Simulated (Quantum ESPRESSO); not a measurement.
# ZnO (zincite): band edges against volume

How do the gap and the masses of ZnO (zincite) follow its volume? The cell was relaxed beforehand at this level; its volume lies 0.9 % under that of the starting entry.

Calculated with Quantum ESPRESSO 7.5; DFT PBEsol, scalar-relativistic, plane waves, GBRV ultrasoft pseudopotentials.

## 1. Set-up

It takes space group P6_3mc (No. 186, hexagonal). Conventional cell: a = 3.231 Å, b = 3.231 Å, c = 5.216 Å, α = 90.00°, β = 90.00°, γ = 120.00°. Zn has 4 O at 1.97 to 1.98 Å nearest. Nearest to O lie 4 Zn at 1.97 to 1.98 Å. Farther neighbours and most contacts between anions are not listed.

## 2. Ground state

The ground state of the cell from which the strained cells are made.

File scf.in:

```
 &control
    calculation='scf',
    prefix='x',
    outdir='./tmp',
    pseudo_dir='./pseudo',
    tprnfor=.true.,
    tstress=.true.,
 /
 &system
    ibrav=0,
    nat=4,
    ntyp=2,
    ecutwfc=45.0,
    ecutrho=270.0,
    occupations='fixed',
    nbnd=28,
 /
 &electrons
    conv_thr=1.0d-12,
    mixing_beta=0.7,
    electron_maxstep=100,
 /
ATOMIC_SPECIES
 Zn     65.3800  Zn.upf
 O      15.9990  O.upf
CELL_PARAMETERS angstrom
     3.230846778    0.000000000    0.000000000
    -1.615423389    2.797995385    0.000000000
     0.000000000    0.000000000    5.215801583
ATOMIC_POSITIONS crystal
 Zn     0.333333333   0.666666667   0.500039967
 Zn     0.666666667   0.333333333   0.000039967
 O      0.666666667   0.333333333   0.378970033
 O      0.333333333   0.666666667   0.878970033
K_POINTS automatic
 9 9 4 0 0 0
```

Started as:

```
$ OMP_NUM_THREADS=1 mpirun -n 4 pw.x -nk 4 -in scf.in > scf.out
```

The log of the run:

```text
Program PWSCF v.7.5

     This program is part of the open-source Quantum ESPRESSO suite
     for quantum simulation of materials; please cite
         "P. Giannozzi et al., J. Phys.:Condens. Matter 21 395502 (2009);
         "P. Giannozzi et al., J. Phys.:Condens. Matter 29 465901 (2017);
         "P. Giannozzi et al., J. Chem. Phys. 152 154105 (2020);
     in publications or presentations arising from this work. More details at

     Message from routine setup:
[...]
SCF correction compared to forces is large: reduce conv_thr to get better values

     Computing stress (Cartesian axis) and pressure

          total   stress  (Ry/bohr**3)                   (kbar)     P=        0.31
   0.00000267  -0.00000000   0.00000000            0.39       -0.00        0.00
  -0.00000000   0.00000267   0.00000000           -0.00        0.39        0.00
   0.00000000   0.00000000   0.00000100            0.00        0.00        0.15

     Writing all to output data dir ./tmp/x.save/ :
     XML data file, charge density, pseudopotentials, collected wavefunctions

   JOB DONE.
[key lines of the parts left out:]
!    total energy              =    -987.07321542 Ry
convergence has been achieved in  13 iterations
```

The job ended after 12 s (4 MPI ranks of Arm Neoverse V1, shared host; peak memory 0.08 GiB; 49 s of CPU time).

A gap read on the k-mesh alone can miss the band edges.

This step gave:

```yaml
free_energy: -13429.8153 eV
energy_per_atom: -3357.4538 eV
volume_per_atom: 11.79 Å³
pressure: 0.031 GPa
gap_on_the_ground_state_mesh: 0.7216 eV
```

At this level the gap is 0.72 eV on the k-mesh of the self-consistent run, which can miss the band edges.

## 3. Cell, V/V0 = 1

Only what the input leaves free is relaxed, among it some of the cell's degrees of freedom.

The unstrained member of the series.

relax.in, as its differences from scf.in of step 2:

```diff
@@ -1,3 +1,3 @@
  &control
-    calculation='scf',
+    calculation='vc-relax',
     prefix='x',
@@ -7,2 +7,5 @@
     tstress=.true.,
+    forc_conv_thr=1.5d-04,
+    etot_conv_thr=1.0d-06,
+    nstep=40,
  /
@@ -14,9 +17,16 @@
     ecutrho=270.0,
-    occupations='fixed',
-    nbnd=28,
+    occupations='smearing',
+    smearing='gaussian',
+    degauss=0.001,
  /
  &electrons
-    conv_thr=1.0d-12,
+    conv_thr=1.0d-10,
     mixing_beta=0.7,
     electron_maxstep=100,
+ /
+ &ions
+ /
+ &cell
+    press_conv_thr=0.1,
+    cell_dofree='shape',
  /
```

Started as:

```
$ OMP_NUM_THREADS=1 mpirun -n 4 pw.x -nk 4 -in relax.in > relax.out
```

The log of the run:

```text
[banner, memory and clock lines left out]
Program PWSCF v.7.5

     Message from routine setup:
     using ibrav=0 with symmetry is DISCOURAGED, use correct ibrav instead

     G-vector sticks info

     bravais-lattice index     =            0
     lattice parameter (alat)  =       6.1054  a.u.
     unit-cell volume          =     318.1860 (a.u.)^3
     number of atoms/cell      =            4
     number of atomic types    =            2
[...]
atom    4 type  2   force =     0.00000000    0.00000000    0.00002494

     Total force =     0.000050     Total SCF correction =     0.000000

     Computing stress (Cartesian axis) and pressure

          total   stress  (Ry/bohr**3)                   (kbar)     P=        0.32
[...]
0.00000000   0.00000234   0.00000000            0.00        0.34        0.00
  -0.00000000  -0.00000000   0.00000187           -0.00       -0.00        0.27

     XML data file, charge density, pseudopotentials, collected wavefunctions
[key lines of the parts left out:]
!    total energy              =    -987.07321534 Ry
the Fermi energy is     9.3094 ev
convergence has been achieved in  11 iterations
```

The job ended after 32 s (4 MPI ranks; peak memory 0.09 GiB; 2.1 min of CPU time).

Little changed from the start: no atom moved by 0.005 Å and no cell edge by 0.1 %.

The pressure is 0.03 GPa.

## 4. Band edges, V/V0 = 1

Central differences along 13 directions give the curvature at each extremum. Two step lengths are used, which the caption names.

File bands.in:

```
 &control
  verbosity = 'high'
    calculation='bands',
    prefix='x',
    outdir='./tmp',
    pseudo_dir='./pseudo',
 /
 &system
  nbnd = 36
    ibrav=0,
    nat=4,
    ntyp=2,
    ecutwfc=45.0,
    ecutrho=270.0,
    occupations='smearing',
    smearing='gaussian',
    degauss=0.001,
 /
 &electrons
  diago_full_acc = .true.
  diago_thr_init = 1.0d-9
    conv_thr=1.0d-10,
    mixing_beta=0.7,
    electron_maxstep=100,
 /
  ATOMIC_SPECIES
 Zn     65.3800  Zn.upf
 O      15.9990  O.upf
CELL_PARAMETERS angstrom
     3.230941590    0.000000000    0.000000000
    -1.615470795    2.798077495    0.000000000
     0.000000000    0.000000000    5.215495471
ATOMIC_POSITIONS crystal
 Zn     0.333333333   0.666666667   0.500037408
 Zn     0.666666667   0.333333333   0.000037408
 O      0.666666667   0.333333333   0.378972592
 O      0.333333333   0.666666667   0.878972592
K_POINTS crystal
 106
   0.000000000  0.000000000  0.000000000 1
   0.004113763 -0.002056881  0.000000000 1
   0.000000000  0.003562623  0.000000000 1
   0.000000000  0.000000000  0.006640575 1
   0.002908869  0.001064720  0.000000000 1
   0.002908869 -0.003973590  0.000000000 1
   0.002908869 -0.001454435  0.004695596 1
   0.002908869 -0.001454435 -0.004695596 1
      [... 98 more points cut here ...]
```

Started as:

```
$ OMP_NUM_THREADS=1 mpirun -n 4 pw.x -nk 4 -in bands.in > bands.out
```

The log of the run:

```text
[banner, memory and clock lines left out]
Program PWSCF v.7.5

     Atomic positions and unit cell read from directory:
     ./tmp/x.save/

     G-vector sticks info

     bravais-lattice index     =            0
     lattice parameter (alat)  =       6.1054  a.u.
     unit-cell volume          =     318.1860 (a.u.)^3
     number of atoms/cell      =            4
     number of atomic types    =            2
     number of electrons       =        52.00
     number of Kohn-Sham states=           36
     kinetic-energy cutoff     =      45.0000  Ry
[...]
22.9667  22.9692  25.2295  26.9348

          k =-0.0000-0.0000 0.0041 (  1653 PWs)   bands (ev):

  -114.2936-114.2906 -68.6531 -68.6491 -68.6486 -68.6484 -68.6457 -68.6454
[...]
22.9673  22.9688  25.2302  26.9368

     [... levels at further points cut ...]
          k = 0.0089-0.0089-0.0089 (  1650 PWs)   bands (ev):

  -114.2936-114.2906 -68.6531 -68.6491 -68.6486 -68.6484 -68.6457 -68.6454
[...]
4.2554   4.2557   4.4725   4.4728   4.7526   8.0036   8.0075   8.7182
     8.8068   8.8203   9.5683  14.0081  16.9338  21.6751  21.6920  22.7227
    22.9568  22.9681  25.2345  26.9254

     XML data file, pseudopotentials, collected wavefunctions
```

The job ended after 15 s (4 MPI ranks; peak memory 0.1 GiB; 60 s of CPU time).

Principal masses from central differences at 0.008 and 0.03 1/Å; none where several bands meet, where no mass tensor could be fitted or where the gap at the point is too small for a parabola; 0.04 and 0.08 1/Å away from Γ, extrapolated to zero step, since the plane-wave count jumps with k. Band extrema:

| band | point | k1 | k2 | k3 | valleys in the zone | degeneracy | E - E_VBM (eV) | direct gap there (eV) | m1 (m_e) | m2 (m_e) | m3 (m_e) | DOS mass of one valley (m_e) | conductivity mass (m_e) | non-parabolicity (1/eV) |
| --- | --- | --- | --- | --- | --- | --- | --- | --- | --- | --- | --- | --- | --- | --- |
| conduction | Γ | 0 | 0 | 0 | 1 | 1 | 0.722 | 0.722 | 0.134 | 0.134 | 0.137 | 0.135 | 0.135 | - |
| valence | Γ | 0 | 0 | 0 | 1 | 2 | 0 | 0.722 | - | - | - | - | - | - |

The gap is 0.722 eV.

## 5. Cell, V/V0 = 0.98

The volume is imposed; shape and ions relax where symmetry leaves them free.

The cell differs from the one that the last finished run ended in (a 3.231 → 3.209 Å, b 3.231 → 3.209 Å, c 5.215 → 5.181 Å).

Edit relax.in of step 3 so:

```diff
@@ -36,5 +36,5 @@
 CELL_PARAMETERS angstrom
-     3.230846778    0.000000000    0.000000000
-    -1.615423389    2.797995385    0.000000000
-     0.000000000    0.000000000    5.215801583
+     3.209162589    0.000000000    0.000000000
+    -1.604581294    2.779216327    0.000000000
+     0.000000000    0.000000000    5.180795148
 ATOMIC_POSITIONS crystal
```

Started as:

```
$ OMP_NUM_THREADS=1 mpirun -n 4 pw.x -nk 4 -in relax.in > relax.out
```

The log of the run:

```text
[banner, memory and clock lines left out]
Program PWSCF v.7.5

     Message from routine setup:
     using ibrav=0 with symmetry is DISCOURAGED, use correct ibrav instead

     G-vector sticks info

     bravais-lattice index     =            0
     lattice parameter (alat)  =       6.0644  a.u.
     unit-cell volume          =     311.8222 (a.u.)^3
     number of atoms/cell      =            4
     number of atomic types    =            2
[...]
atom    4 type  2   force =    -0.00000000   -0.00000000    0.00002527

     Total force =     0.000051     Total SCF correction =     0.000000

     Computing stress (Cartesian axis) and pressure

          total   stress  (Ry/bohr**3)                   (kbar)     P=       31.44
[...]
-0.00000000   0.00021381   0.00000000           -0.00       31.45        0.00
  -0.00000000  -0.00000000   0.00021354           -0.00       -0.00       31.41

     XML data file, charge density, pseudopotentials, collected wavefunctions
[key lines of the parts left out:]
!    total energy              =    -987.07224991 Ry
the Fermi energy is     9.7444 ev
convergence has been achieved in  11 iterations
```

It took 25 s on 4 MPI ranks; peak memory 0.37 GiB.

Little changed from the start: no atom moved by 0.005 Å and no cell edge by 0.1 %.

The pressure is 3.14 GPa.

## 6. Band edges, V/V0 = 0.98

File bands.in:

```
 &control
  verbosity = 'high'
    calculation='bands',
    prefix='x',
    outdir='./tmp',
    pseudo_dir='./pseudo',
 /
 &system
  nbnd = 36
    ibrav=0,
    nat=4,
    ntyp=2,
    ecutwfc=45.0,
    ecutrho=270.0,
    occupations='smearing',
    smearing='gaussian',
    degauss=0.001,
 /
 &electrons
  diago_full_acc = .true.
  diago_thr_init = 1.0d-9
    conv_thr=1.0d-10,
    mixing_beta=0.7,
    electron_maxstep=100,
 /
  ATOMIC_SPECIES
 Zn     65.3800  Zn.upf
 O      15.9990  O.upf
CELL_PARAMETERS angstrom
     3.209313723    0.000000000    0.000000000
    -1.604656861    2.779347213    0.000000000
     0.000000000    0.000000000    5.180307207
ATOMIC_POSITIONS crystal
 Zn     0.333333333   0.666666667   0.500045694
 Zn     0.666666667   0.333333333   0.000045694
 O      0.666666667   0.333333333   0.378964306
 O      0.333333333   0.666666667   0.878964306
K_POINTS crystal
 106
   0.000000000  0.000000000  0.000000000 1
   0.004086225 -0.002043113  0.000000000 1
   0.000000000  0.003538775  0.000000000 1
   0.000000000  0.000000000  0.006595772 1
   0.002889398  0.001057593  0.000000000 1
   0.002889398 -0.003946990  0.000000000 1
   0.002889398 -0.001444699  0.004663915 1
   0.002889398 -0.001444699 -0.004663915 1
      [... 98 more points cut here ...]
```

Started as:

```
$ OMP_NUM_THREADS=1 mpirun -n 4 pw.x -nk 4 -in bands.in > bands.out
```

The log of the run:

```text
[banner, memory and clock lines left out]
Program PWSCF v.7.5

     Atomic positions and unit cell read from directory:
     ./tmp/x.save/

     G-vector sticks info

     bravais-lattice index     =            0
     lattice parameter (alat)  =       6.0644  a.u.
     unit-cell volume          =     311.8222 (a.u.)^3
     number of atoms/cell      =            4
     number of atomic types    =            2
     number of electrons       =        52.00
     number of Kohn-Sham states=           36
     kinetic-energy cutoff     =      45.0000  Ry
[...]
23.4454  23.4488  25.6773  27.4061

          k =-0.0000-0.0000 0.0041 (  1617 PWs)   bands (ev):

  -113.9814-113.9767 -68.3420 -68.3374 -68.3371 -68.3363 -68.3327 -68.3323
[...]
23.4459  23.4484  25.6780  27.4081

     [... levels at further points cut ...]
          k = 0.0088-0.0088-0.0088 (  1615 PWs)   bands (ev):

  -113.9814-113.9767 -68.3420 -68.3374 -68.3370 -68.3363 -68.3327 -68.3323
[...]
4.5567   4.5572   4.7842   4.7845   5.0716   8.3230   8.3276   9.0565
     9.1511   9.1646   9.9402  14.4246  17.3446  22.1212  22.1373  23.1848
    23.4363  23.4469  25.6824  27.3976

     XML data file, pseudopotentials, collected wavefunctions
```

The job ended after 11 s (4 MPI ranks; peak memory 0.37 GiB; 45 s of CPU time).

Principal masses from central differences at 0.008 and 0.03 1/Å; none where several bands meet, where no mass tensor could be fitted or where the gap at the point is too small for a parabola; 0.04 and 0.08 1/Å away from Γ, extrapolated to zero step, since the plane-wave count jumps with k. Band extrema:

| band | point | k1 | k2 | k3 | valleys in the zone | degeneracy | E - E_VBM (eV) | direct gap there (eV) | m1 (m_e) | m2 (m_e) | m3 (m_e) | DOS mass of one valley (m_e) | conductivity mass (m_e) | non-parabolicity (1/eV) |
| --- | --- | --- | --- | --- | --- | --- | --- | --- | --- | --- | --- | --- | --- | --- |
| conduction | Γ | 0 | 0 | 0 | 1 | 1 | 0.7504 | 0.7504 | 0.14 | 0.14 | 0.142 | 0.14 | 0.14 | - |
| valence | Γ | 0 | 0 | 0 | 1 | 2 | 0 | 0.7504 | - | - | - | - | - | - |

The gap is 0.750 eV, +28 meV against the first member of the series.

## 7. Cell, V/V0 = 1.02

The cell differs from the one that the last finished run ended in (a 3.209 → 3.252 Å, b 3.209 → 3.252 Å, c 5.180 → 5.250 Å).

Edit relax.in of step 5 so:

```diff
@@ -36,5 +36,5 @@
 CELL_PARAMETERS angstrom
-     3.209162589    0.000000000    0.000000000
-    -1.604581294    2.779216327    0.000000000
-     0.000000000    0.000000000    5.180795148
+     3.252243737    0.000000000    0.000000000
+    -1.626121869    2.816525696    0.000000000
+     0.000000000    0.000000000    5.250344322
 ATOMIC_POSITIONS crystal
```

Started as:

```
$ OMP_NUM_THREADS=1 mpirun -n 4 pw.x -nk 4 -in relax.in > relax.out
```

The log of the run:

```text
[banner, memory and clock lines left out]
Program PWSCF v.7.5

     Message from routine setup:
     using ibrav=0 with symmetry is DISCOURAGED, use correct ibrav instead

     G-vector sticks info

     bravais-lattice index     =            0
     lattice parameter (alat)  =       6.1458  a.u.
     unit-cell volume          =     324.5497 (a.u.)^3
     number of atoms/cell      =            4
     number of atomic types    =            2
[...]
Total force =     0.000083     Total SCF correction =     0.000000

     Computing stress (Cartesian axis) and pressure

          total   stress  (Ry/bohr**3)                   (kbar)     P=      -27.61
  -0.00018746  -0.00000000  -0.00000000          -27.58       -0.00       -0.00
  -0.00000000  -0.00018746  -0.00000000           -0.00      -27.58       -0.00
  -0.00000000  -0.00000000  -0.00018808           -0.00       -0.00      -27.67

     XML data file, charge density, pseudopotentials, collected wavefunctions
[key lines of the parts left out:]
!    total energy              =    -987.07289261 Ry
the Fermi energy is     8.8902 ev
convergence has been achieved in  10 iterations
```

Run time: 22 s. Hardware: 4 MPI ranks; peak memory 0.39 GiB; 88 s of CPU time.

Little changed from the start: no atom moved by 0.005 Å and no cell edge by 0.1 %.

The pressure is -2.76 GPa.

## 8. Band edges, V/V0 = 1.02

File bands.in:

```
 &control
  verbosity = 'high'
    calculation='bands',
    prefix='x',
    outdir='./tmp',
    pseudo_dir='./pseudo',
 /
 &system
  nbnd = 36
    ibrav=0,
    nat=4,
    ntyp=2,
    ecutwfc=45.0,
    ecutrho=270.0,
    occupations='smearing',
    smearing='gaussian',
    degauss=0.001,
 /
 &electrons
  diago_full_acc = .true.
  diago_thr_init = 1.0d-9
    conv_thr=1.0d-10,
    mixing_beta=0.7,
    electron_maxstep=100,
 /
  ATOMIC_SPECIES
 Zn     65.3800  Zn.upf
 O      15.9990  O.upf
CELL_PARAMETERS angstrom
     3.252243737    0.000000000    0.000000000
    -1.626121869    2.816525696    0.000000000
     0.000000000    0.000000000    5.250344322
ATOMIC_POSITIONS crystal
 Zn     0.333333333   0.666666667   0.500039967
 Zn     0.666666667   0.333333333   0.000039967
 O      0.666666667   0.333333333   0.378970033
 O      0.333333333   0.666666667   0.878970033
K_POINTS crystal
 106
   0.000000000  0.000000000  0.000000000 1
   0.004140885 -0.002070443  0.000000000 1
   0.000000000  0.003586112  0.000000000 1
   0.000000000  0.000000000  0.006684946 1
   0.002928048  0.001071740  0.000000000 1
   0.002928048 -0.003999788  0.000000000 1
   0.002928048 -0.001464024  0.004726971 1
   0.002928048 -0.001464024 -0.004726971 1
      [... 98 more points cut here ...]
```

Started as:

```
$ OMP_NUM_THREADS=1 mpirun -n 4 pw.x -nk 4 -in bands.in > bands.out
```

The log of the run:

```text
[banner, memory and clock lines left out]
Program PWSCF v.7.5

     Atomic positions and unit cell read from directory:
     ./tmp/x.save/

     Message from routine setup:
     using ibrav=0 with symmetry is DISCOURAGED, use correct ibrav instead

     G-vector sticks info

     bravais-lattice index     =            0
     lattice parameter (alat)  =       6.1458  a.u.
     unit-cell volume          =     324.5497 (a.u.)^3
     number of atoms/cell      =            4
     number of atomic types    =            2
     number of electrons       =        52.00
[...]
22.5055  22.5069  24.7996  26.4807

          k = 0.0000 0.0000 0.0041 (  1695 PWs)   bands (ev):

  -114.5948-114.5945 -68.9537 -68.9512 -68.9491 -68.9491 -68.9487 -68.9487
[...]
22.5063  22.5063  24.8002  26.4828

     [... levels at further points cut ...]
          k = 0.0090-0.0090-0.0090 (  1692 PWs)   bands (ev):

  -114.5948-114.5945 -68.9537 -68.9512 -68.9491 -68.9491 -68.9487 -68.9487
[...]
3.9639   3.9641   4.1712   4.1717   4.4452   7.6980   7.7009   8.3939
     8.4771   8.4906   9.2112  13.6080  16.5384  21.2451  21.2635  22.2757
    22.4944  22.5070  24.8045  26.4697

     XML data file, pseudopotentials, collected wavefunctions
```

The job ended after 16 s (4 MPI ranks; peak memory 0.39 GiB; 63 s of CPU time).

Principal masses from central differences at 0.008 and 0.03 1/Å; none where several bands meet, where no mass tensor could be fitted or where the gap at the point is too small for a parabola; 0.04 and 0.08 1/Å away from Γ, extrapolated to zero step, since the plane-wave count jumps with k. Band extrema:

| band | point | k1 | k2 | k3 | valleys in the zone | degeneracy | E - E_VBM (eV) | direct gap there (eV) | m1 (m_e) | m2 (m_e) | m3 (m_e) | DOS mass of one valley (m_e) | conductivity mass (m_e) | non-parabolicity (1/eV) |
| --- | --- | --- | --- | --- | --- | --- | --- | --- | --- | --- | --- | --- | --- | --- |
| conduction | Γ | 0 | 0 | 0 | 1 | 1 | 0.6937 | 0.6937 | 0.129 | 0.129 | 0.132 | 0.13 | 0.13 | - |
| valence | Γ | 0 | 0 | 0 | 1 | 2 | 0 | 0.6937 | - | - | - | - | - | - |

The gap is 0.694 eV, -28 meV against the first member of the series.

[end of part 1 of 3]

[Launcher and loader lines and one remark on files are left out of these logs.]

[Logs are printed without paths, hosts, clocks, repeated set-up lines and the standing remarks that a program may print on its own settings, such as how far it seeks lower states.]

[Hosts, paths, dates, database ids (printed as entryN), source tags and the programs' standing remarks are cut or masked in the printed files.]
